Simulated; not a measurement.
## InAs (F-43m): free strain along [111] against strain, fitted and tested on a withheld row

The database entry behind the starting cell differs from later determinations by our own check (about 0.4 % short), so it need not match the best structure at ambient conditions.

System: InAs (F-43m), 1 As and 1 In in the cell. From the study “InAs (F-43m) under biaxial strain in the (111) plane”.

Method: DFT PBEsol, scalar-relativistic, plane waves, PAW; PAW set soft_1. Settings shared by all rows: cutoff 420 eV, 12×12×12 k-mesh, Gaussian occupations. The PAW files were made for PBE; the program adapts parts of them to the functional of the run, but their partial waves stay those of PBE, an approximation that was not tested in this session. Only the zone centre was solved, so an instability at another wavevector cannot show here. The k mesh is shifted off Γ, so the gap on the mesh misses a band edge that lies there. The shift also lowers the symmetry that the program can use, which splits degenerate modes slightly; labels are left out.

Stress is positive in compression; energies are extrapolated to zero smearing, and E0 is that at rest; the edges not held and the atoms are relaxed in each cell; all runs use 12×12×12 k points and Gaussian smearing of 0.015 eV.

Computed values, one withheld:

| strain (%) | free strain along [111] (%) |
| --- | --- |
| -4 | 2.590 |
| -3 | 1.911 |
| -2 | 1.248 |
| -1 | 0.602 |
| 0 | 0.000 |
| 1 | -0.618 |
| 2 | ? |
| 3 | -1.772 |
| 4 | -2.321 |

What free strain along [111] should the row at strain = 2 % hold? Fit a suitable law to the other rows.

**Law.** A free edge answers a strain in proportion at first, so a cubic holds the ratio and its change. In symbols, y = c0 + c1 x + c2 x² + c3 x³, both in %, with free strain along [111] in %.

**Fit.** Least squares on 8 rows gives c0 = -0.011688, c1 = -0.61183, c2 = 0.0090844 and c3 = -1.4085e-4.

```csv
strain (%),computed,fit,computed − fit
-4,2.590,2.5900,0.0000
-3,1.911,1.9094,0.0016
-2,1.248,1.2494,-0.0014
-1,0.602,0.6094,-0.0074
0,0.000,-0.0117,0.0117
1,-0.618,-0.6146,-0.0034
3,-1.772,-1.7692,-0.0028
4,-2.321,-2.3227,0.0017
```

At zero strain the ratio is −c1 = 0.612, the biaxial relaxation ratio of this plane.

**Prediction.** At strain = 2 % the law predicts -1.2001 %. The computed value is -1.205 %, 0.0049 below the prediction (0.4 % of it). The row lies between fitted rows, so this is an interpolation. The miss is about equal to the rms residual of the fit, 0.0052.

Wall times in the study that this comes from, which may hold more runs than are used here (PBEsol, InAs, 2 atoms, k-mesh 12×12×12, cutoff 420 eV), all on 4 threads of Arm Neoverse N1, shared host:

| run | runs | wall time |
| --- | --- | --- |
| cell relaxation | 10 | 13 to 47 s each |
| DFPT phonons | 9 | 64 to 75 s each |

[Logs are printed without paths, hosts, clocks, repeated set-up lines and the standing remarks that a program may print on its own settings, such as how far it seeks lower states.]

[Hosts, paths, dates, database ids (printed as entryN), source tags and the programs' standing remarks are cut or masked in the printed files.]
